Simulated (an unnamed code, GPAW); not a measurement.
**Energy-loss spectra of TiO2 (model structure) at finite momentum**

What would EELS show for TiO2 (model structure) at finite q? The structure is a model built here, which may or may not match a known phase. The cell is first relaxed with the unnamed code.

Method: DFT, LDA, plane-wave PAW (GPAW data sets), scalar-relativistic, RPA, finite momentum transfer, in GPAW 26.7.0.

## 1. The structure

The cell holds 3 atoms: 1 Ti and 2 O. Cell: a = 2.775 Å, b = 2.775 Å, c = 28.346 Å, α = 90.0°, β = 90.0°, γ = 60.0°. All S replaced by O in a single layer of TiS2. Vacuum lies along c. The height across the vacuum is the one that the program set for its solve, not the one typed.

## 2. Relaxation

The structure was built or cut out here, so it is relaxed before any spectrum is computed.

This step: DFT, LDA, plane-wave PAW, default files, scalar-relativistic, relaxation (unnamed code).

The input, input.yaml:

```yaml
crystal:
  lattice:
    - [2.7747758475, 1.5e-09, 0.0]
    - [1.3874938, 2.4029652429, 0.0]
    - [0.0, 0.0, 18.80506101]
  atoms:
    - { symbol: Ti, position: [0.0, 0.0, 0.50006882] }
    - { symbol: O, position: [0.33278501, 0.33278501, 0.56043207] }
    - { symbol: O, position: [0.66604039, 0.66604039, 0.43956793] }
  periodic: [true, true, false]
kpoints:
  mp_grid: { grid: [9, 9, 1] }
scf:
  occupations: { method: fermi_dirac, width: 0.05 }
hamiltonian:
  xc: lda
output:
  forces: true
  stress: true
relax:
  f_tol: 0.02
  max_steps: 50
  cell: {}
```

On the command line:

```bash
$ dft run input.yaml --threads 1 --pin off --max-ram 4096MiB --backend cpu --events-out ev --progress --plain --runs-dir out
```

Numbers of over 12 decimals in the logs are rounded to 6 here.

What it wrote:

```text
[...]
F+E_penalty+E_count = -3564.65784132 eV   max|allowed force component| = 6.289e-5 eV/Å   (the final SCF, on the basis selected at the relaxed cell)
  cell:  # Å, volume = 211.3449 Å³
    - [2.934181, -6.428170300655761e-5, 0]
    - [1.467147, 2.541043, 0]
    - [0, 0, 28.345715]
  atoms:
    - { symbol: Ti, position: [-0.000395089, -0.000395089, 0.331724] }
    - { symbol: O, position: [0.332943, 0.332943, 0.365284] }
    - { symbol: O, position: [0.666277, 0.666277, 0.298166] }
[key lines of the parts left out:]
SCF converged after 8 iterations
Free energy (F): -3564.657841 eV
Fermi energy:    -7.198493 eV
P = ½ c Tr σ = 0.0143 N/m
```

Run time: 72 s. Hardware: 1 thread of Arm Neoverse V1, shared host; peak memory 0.38 GiB.

With the open boundary the program solves in a cell lengthened to 28.3 Å along the normal; volumes below are of that cell.

Relaxation path:

```csv
step,energy less that of the first step (eV),largest force component (eV/Å),volume (Å³)
1,0.0000,2.6150,189.00
2,-0.5952,0.4359,207.84
3,-0.6038,0.0534,209.51
4,-0.6039,0.0060,209.51
5*,-0.6451,0.0061,209.51
6,-0.6455,0.0050,211.01
7,-0.6452,0.0002,211.33
8,-0.6452,0.0001,211.34
9*,-0.6471,0.0001,211.34
```

Relaxation steps marked * repeat the geometry before them on a plane-wave basis chosen anew for their cell, so energy and pressure can jump there.

Forces are held to the 2 operations that the run works with; a distortion that breaks them can't arise in this run.

```
cell as run  before  after  change
      a (Å)   2.775  2.934  +5.7 %
      b (Å)   2.775  2.934  +5.7 %
```

The atoms that moved most (Å, along periodic axes as changes of fractional coordinates times the final cell, across vacuum about the mean position):

```csv
atom,dx,dy,dz,length
O3,0.001,0.001,0.186,0.186
O2,0.001,0.000,-0.185,0.185
```

Final coordinates:

```xyz
3
Lattice="2.9342 -0.0001 0.0000 1.4671 2.5410 0.0000 0.0000 0.0000 28.3457" Properties=species:S:1:pos:R:3
Ti   -0.0017   -0.0010    9.4029
O     1.4654    0.8460   10.3542
O     2.9325    1.6930    8.4517
```

The relaxation ends with a largest force component of 6.3e-5 eV/Å.

## 3. Ground state

The self-consistent density comes first; it also tells whether there is a gap, which decides the occupations and the need for a Drude term.

This step: DFT, LDA, plane-wave PAW (GPAW data sets), scalar-relativistic, ground state (GPAW 26.7.0).

The cell differs from the one that the last finished run ended in (c 28.346 → 18.805 Å).

The input, gs.py:

```python
from ase import Atoms
from ase.dft.bandgap import bandgap
from gpaw import GPAW, PW, FermiDirac

atoms = Atoms(['Ti', 'O', 'O'],
              cell=[[2.934180948167, -0.000064639348, 0.000000000000],
                    [1.467146453401, 2.541042920739, 0.000000000000],
                    [0.000000000000, 0.000000000000, 18.805061010000]],
              scaled_positions=[[0.999604910700, 0.999604910700, 0.500000000000],
                                [0.332938244033, 0.332938244033, 0.550585099100],
                                [0.666271577367, 0.666271577367, 0.449414900900]],
              pbc=[True, True, False])
atoms.calc = GPAW(mode=PW(500), xc='LDA', kpts={'size': (9, 9, 1), 'gamma': True},
                  occupations=FermiDirac(0.05), maxiter=150, txt='gs.txt')
print('energy (eV)', atoms.get_potential_energy())
print('Fermi level (eV)', atoms.calc.get_fermi_level())
print('valence electrons', atoms.calc.get_number_of_electrons())
print('gap (eV)', bandgap(atoms.calc, output=None)[0])
print('direct gap (eV)', bandgap(atoms.calc, direct=True, output=None)[0])
atoms.calc.write('gs.gpw')
```

On the command line:

```bash
$ OMP_NUM_THREADS=1 python gs.py
```

What it wrote:

```text
__  _  _
 | _ |_)|_||  |
 |__||  | ||/\| - 26.7.0

Versions:
  Python: 3.12.14
  ASE:    3.29.0
  Numpy:  2.5.5
  Scipy:  1.18.1
  Libxc:  7.0.0

Input parameters:
  mode=PW(ecut=500.0),
  kpts=MonkhorstPack(size=(9, 9, 1), gamma=True),
  maxiter=150,
  occupations=Occupations(name='fermi-dirac', width=0.05, fixmagmom=False),
  xc=XC(name='LDA')

Diagonalizing LCAO Hamiltonian
Converting LCAO to pw mode

       O
[...]
|         17 |         1.984 |     0.000 |
|         18 |         2.505 |     0.000 |

Gap: 2.864 eV
Transition (v -> c):
  (s=0, k=14, n=11, [0.33, 0.22, 0.00]) -> (s=0, k=0, n=12, [0.00, 0.00, 0.00])
Direct/indirect transitions are different
Direct gap: 2.974 eV
Transition at: (s=0, k=0, n=11, [0.00, 0.00, 0.00])
vacuum-level: 2.924  # V

--- standard output ---
energy (eV) -27.330992
Fermi level (eV) -4.675034
valence electrons 24.0
gap (eV) 2.864238
direct gap (eV) 2.974445
[key lines of the parts left out:]
Converged in 12 steps
Free energy:     -27.330992
dipole moment: (14.209309, 8.203331, 0.000005)  # |e|*Ang
```

Read-outs, printed or worked out from the files:

| Property | Result |
| --- | --- |
| energy | -27.33 eV |
| Fermi energy | -4.675 eV |
| gap on the k-mesh | 2.864 eV |
| direct gap on the mesh | 2.974 eV |
| electrons | 24 |

There is a gap, 2.86 eV on this mesh (points off the mesh can give less).

## 4. Bands for the response

At the fixed density, many empty bands are solved on the mesh of the response, since the spectrum sums over them.

This step: DFT, LDA, plane-wave PAW (GPAW data sets), scalar-relativistic, bands at fixed density (GPAW 26.7.0).

The input, nscf.py:

```python
from ase.dft.bandgap import bandgap
from gpaw import GPAW, FermiDirac

calc = GPAW('gs.gpw').fixed_density(kpts={'size': (30, 30, 1), 'gamma': True}, nbands=48, convergence={'bands': 42},
                                    occupations=FermiDirac(0.001), txt='nscf.txt')
print('gap (eV)', bandgap(calc, output=None)[0])
print('direct gap (eV)', bandgap(calc, direct=True, output=None)[0])
print('top band over the Fermi level (eV)', min(calc.get_eigenvalues(kpt=k)[41] for k in range(len(calc.get_ibz_k_points()))) - calc.get_fermi_level())
calc.write('full.gpw', mode='all')
```

On the command line:

```bash
$ OMP_NUM_THREADS=1 python nscf.py
```

What it wrote:

```text
Diagonalizing LCAO Hamiltonian
Converting LCAO to pw mode
convergence criteria:
- Maximum integral of absolute [eigenst]ate change: 4e-08 eV^2 / valence electron
maximum number of iterations: 150

SCF iterations
|iter     |      energy | eigst |  dens |
|iter:   1||             | +3.38 |       |
|iter:   2||             | +1.96 |       |
|iter:   3||             | +0.98 |       |
[...]
|iter:  14||             | -6.84 |       |
|iter:  15||             | -7.39 |       |
|iter:  16||             | -7.97c|       |
SCF steps: 16
  __  _  _
 | _ |_)|_||  |
 |__||  | ||/\| - 26.7.0

Versions:
  Python: 3.12.14
  ASE:    3.29.0
  Numpy:  2.5.5
  Scipy:  1.18.1
  Libxc:  7.0.0

Input parameters:
  mode=PW(ecut=500.0),
  convergence={'bands': 42},
  gpts=array([16, 16, 98]),
  kpts=MonkhorstPack(size=(30, 30, 1), gamma=True),
  maxiter=150,
  nbands=48,
  occupations=Occupations(name='fermi-dirac', width=0.001, fixmagmom=False),
  parallel={},
  xc=XC(name='LDA')

--- standard output ---
gap (eV) 2.821106
direct gap (eV) 2.974445
top band over the Fermi level (eV) 20.594359
```

This step gave:

- gap on the k-mesh: 2.821 eV

## 5. Loss at finite momentum

At finite momentum transfer the loss function −Im 1/ε shows plasmons and single-particle transitions.

This step: DFT, LDA, plane-wave PAW (GPAW data sets), scalar-relativistic, RPA, finite momentum transfer (GPAW 26.7.0).

The input, eels.py:

```python
import numpy as np
from gpaw.response.df import DielectricFunction

df = DielectricFunction('full.gpw', frequencies={'type': 'nonlinear', 'domega0': 0.03, 'omega2': 8},
                        ecut=30,
                        eta=0.15,
                        nbands=42,
                        truncation='2D',
                        txt='df.txt')
for i, q_c in enumerate([[0.0666666667, 0.0666666667, 0.0000000000], [0.1666666667, 0.1666666667, 0.0000000000], [0.3333333333, 0.3333333333, 0.0000000000], [0.5000000000, 0.5000000000, 0.0000000000], [0.7333333333, 0.7333333333, 0.0000000000], [1.0000000000, 1.0000000000, 0.0000000000]]):
    df.get_eels_spectrum(xc='RPA', q_c=np.array(q_c), filename=f'eels_{i}.csv')
```

On the command line:

```bash
$ OMP_NUM_THREADS=1 python eels.py
```

What it wrote:

```text
Using integrator: PointIntegrator
NonLinearFrequencyDescriptor(from 0.000 to 85.358 eV, 526 points)
Nonperiodic BCs:  [False False  True]
Using integrator: PointIntegrator
NonLinearFrequencyDescriptor(from 0.000 to 85.358 eV, 526 points)
Nonperiodic BCs:  [False False  True]

Calculating chi0 body with:
    Ground state adapter containing:
    Number of spins: 1
    Number of kpoints: 900
    Number of irreducible kpoints: 241
    Number of completely occupied states: 12
    Number of partially occupied states: 12

    Linear response parametrization:
    q_c: [0.0666666667, 0.0666666667, 0.0]
    Number of frequency points: 526
    Planewave cutoff: 30.0
    Number of bands: 42
    Number of planewaves: 63
    Broadening (eta): 0.15

Integrating chi0 body.

Symmetries of q_c:
    Direct symmetries (Uq -> q): 2
    Indirect symmetries (TUq -> q): 0
In total 2 allowed symmetries.

465 groups of equivalent kpoints. 48.333333% reduction.

Integral kind: spectral function
```

This step gave:

- centre of weight of the strongest loss peak in the window: 10.30 eV

The loss function −Im 1/ε(q,E) has structure finer than the step of the table below, so its rows give means over 1 eV, whole bins alone (the curve runs from 0 to 20.6 eV). Peaks (eV: height): q = 0.16 Å⁻¹ 9.8: 1.41, 10.9: 1.61; q = 0.41 Å⁻¹ 11.5: 0.888; q = 0.82 Å⁻¹ 11.6: 0.314, 14.8: 0.254; q = 1.24 Å⁻¹ 9.4: 0.102, 11.5: 0.142, 14.7: 0.216; q = 1.81 Å⁻¹ 14.3: 0.167.

The momentum lies along (0.87, 0.50, 0.00); shown as far as the bands summed reach, 21 eV; for a sheet the height is as the program scales it. Loss function −Im 1/ε(q,E) against energy loss; means over each step:

```
energy loss (eV)  q = 0.16 Å⁻¹  q = 0.41 Å⁻¹  q = 0.82 Å⁻¹  q = 1.24 Å⁻¹  q = 1.81 Å⁻¹
               1       0.00224        8.4e-4        4.4e-4        2.9e-4        1.7e-4
               2       0.00599       0.00212       0.00110        7.0e-4        4.1e-4
               3        0.0374        0.0108       0.00588       0.00292       0.00155
               4         0.110        0.0369        0.0178        0.0101       0.00436
               5         0.208        0.0622        0.0258        0.0208        0.0140
               6         0.196        0.0746        0.0489        0.0457        0.0272
               7         0.237        0.0710        0.0373        0.0260        0.0261
               8         0.394         0.122        0.0588        0.0299        0.0215
               9         0.803         0.180        0.0799        0.0603        0.0415
              10          1.18         0.361         0.142        0.0777        0.0415
              11          1.21         0.617         0.222         0.103        0.0374
              12         0.323         0.527         0.243         0.124        0.0526
              13         0.224         0.250         0.164        0.0904        0.0531
              14         0.222         0.256         0.185         0.142         0.131
              15         0.237         0.225         0.230         0.202         0.117
              16         0.277         0.212         0.180         0.146        0.0743
              17         0.272         0.202         0.151         0.125        0.0722
              18         0.305         0.229         0.159         0.117        0.0703
              19         0.333         0.254         0.165         0.119        0.0734
              20         0.400         0.289         0.175         0.132        0.0905
```

## 6. What came out

- centre of weight of the strongest loss peak in the window (loss at finite momentum, q = 0.17 per Å): 10.3 eV

What this shows: At q = 0.16 Å⁻¹ the loss function has distinct maxima near 5.4 eV, 9.8 eV and 10.9 eV. Heights and fine structure depend on the k-mesh and the broadening typed. The window ends at 21 eV, and stronger loss can lie above it. Excitons are missing, and the LDA gap shifts the onset of loss.

[Machine, clock and banner lines and Python warnings are left out of the logs.]

[Logs are printed without paths, hosts, clocks, repeated set-up lines and the standing remarks that a program may print on its own settings, such as how far it seeks lower states.]

[Hosts, paths, dates, database ids (printed as entryN), source tags and the programs' standing remarks are cut or masked in the printed files.]
